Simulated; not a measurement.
Rows from a G0W0 calculation on ZnIn2S4 (Fd-3m) (G0W0 on LDA, plane waves, PAW; 2×2×2 mesh, 999 empty bands, screening to 130 eV), in eV. Spin-orbit coupling is left out.

| row | k | band | start | Σx | Σc at the solution | Vxc |
| --- | --- | --- | --- | --- | --- | --- |
| A | (0.000, 0.000, -0.500) | c1 | 8.844 | -10.101 | -4.190 | -14.812 |
| B | Γ | c2 | 7.995 | -9.887 | -3.710 | -13.981 |
| C | (0.000, 0.000, -0.500) | c2 | 9.254 | -10.331 | -4.184 | -15.014 |
| D | Γ | v1 | 6.386 | -18.918 | 2.226 | -16.253 |
| E | (0.000, 0.000, -0.500) | v1 | 6.455 | -19.563 | 2.235 | -16.891 |
| F | Γ | c1 | 7.579 | -11.102 | -4.194 | -15.865 |

Question: Work out each quasiparticle level and how far it moved.

The quasiparticle equation reads E = start + Σx + Σc(E) − Vxc.

| row | E (eV) | shift (eV) |
| --- | --- | --- |
| A | 9.365 | +0.521 |
| B | 8.379 | +0.384 |
| C | 9.753 | +0.498 |
| D | 5.947 | −0.438 |
| E | 6.018 | −0.437 |
| F | 8.148 | +0.569 |

Limits: not at the basis limit; no spin-orbit coupling; coarse k mesh.

The run (G0W0, LDA, ZnIn2S4, 14 atoms, k-mesh 2×2×2, cutoff 420 eV, 999 empty bands, screening cutoff 130 eV, contour deformation) took 17 s on 1 × NVIDIA H100 80GB HBM3 (shared by up to 6 runs) with 3 threads of AMD EPYC 7R13 (Zen 3), shared host.

[Runs of the session that timed out or met a known fault of the program may be left out.]

[Cells called generated may have been cut or substituted from an entry of the Crystallography Open Database or the Materials Project.]

[Hosts, paths, dates, database ids (printed as entryN), source tags and the programs' standing remarks are cut or masked in the printed files.]
